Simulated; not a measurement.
```xyz
2
Lattice="2.892 0.000 0.000 0.000 2.892 0.000 0.000 0.000 2.892" Properties=species:S:1:pos:R:3 pbc="T T T" subject="AlNi (Pm-3m): coupling and resistivity against added charge" method="DFT PBE, scalar-relativistic, plane waves, PAW; PAW set soft_1" program="unnamed code" settings_of_one_run="cutoff 420 eV, 9×9×9 k-mesh, Methfessel-Paxton occupations, smearing width 0.2 eV, 16×16×16 scattering mesh, 3×3×3 q-mesh, PAW set soft 1" cost="11 runs, 6.9 min in all on 8 threads of Arm Neoverse V1, shared host (the runs of this entry)" notes="This run has no spin polarisation, although Ni can carry a moment. The program’s warnings: eigensolver not converged. The resistivity is not converged: the component that moves most changes by 25 % between the two finest meshes at 300 K. The cell is held at the neutral lattice, and the background stands in for dopants, which would also scatter. In the run quoted no mode is imaginary at the wavevectors of the 3×3×3 mesh; wavevectors off that mesh are interpolated. Only scattering by harmonic phonons counts; impurities, grain boundaries and thermal expansion are left out." run="PBE, q 3×3×3, k 9×9×9, scattering 16×16×16" coupling_constant_lambda="0.278" log_mean_phonon_energy_omega_log="18.8 meV" states_at_the_fermi_level="0.416 states/eV/spin/cell" resistivity_at_300_k="6.89 μΩ cm" drude_plasma_energy="6.84 eV" resistivity_times_mean_free_path="7.73 × 10⁻¹⁶ Ω m²" hall_coefficient_at_300_k="3.0 × 10⁻¹¹ m³/C" change_between_its_two_finest_scattering_meshes="λ 0 %, resistivity at 300 K 25 %" time_of_that_run="46 s" minus_0p2_electrons_a_cell_n_e_f_lambda_rho_300_k="0.481 states/eV a spin, 0.291, 7.03 μΩ cm" minus_0p15_electrons_a_cell_n_e_f_lambda_rho_300_k="0.469 states/eV a spin, 0.290, 7.22 μΩ cm" minus_0p1_electrons_a_cell_n_e_f_lambda_rho_300_k="0.447 states/eV a spin, 0.286, 7.14 μΩ cm" minus_0p05_electrons_a_cell_n_e_f_lambda_rho_300_k="0.433 states/eV a spin, 0.285, 7.05 μΩ cm" plus_0_electrons_a_cell_n_e_f_lambda_rho_300_k="0.416 states/eV a spin, 0.278, 6.89 μΩ cm" plus_0p05_electrons_a_cell_n_e_f_lambda_rho_300_k="0.395 states/eV a spin, 0.272, 6.78 μΩ cm" plus_0p1_electrons_a_cell_n_e_f_lambda_rho_300_k="0.378 states/eV a spin, 0.268, 6.74 μΩ cm" plus_0p15_electrons_a_cell_n_e_f_lambda_rho_300_k="0.372 states/eV a spin, 0.274, 6.78 μΩ cm" plus_0p2_electrons_a_cell_n_e_f_lambda_rho_300_k="0.362 states/eV a spin, 0.276, 6.84 μΩ cm"
Al    0.000    0.000    0.000
Ni    1.446    1.446    1.446
```

[Logs are printed without paths, hosts, clocks, repeated set-up lines and the standing remarks that a program may print on its own settings, such as how far it seeks lower states.]

[Hosts, paths, dates, database ids (printed as entryN), source tags and the programs' standing remarks are cut or masked in the printed files.]
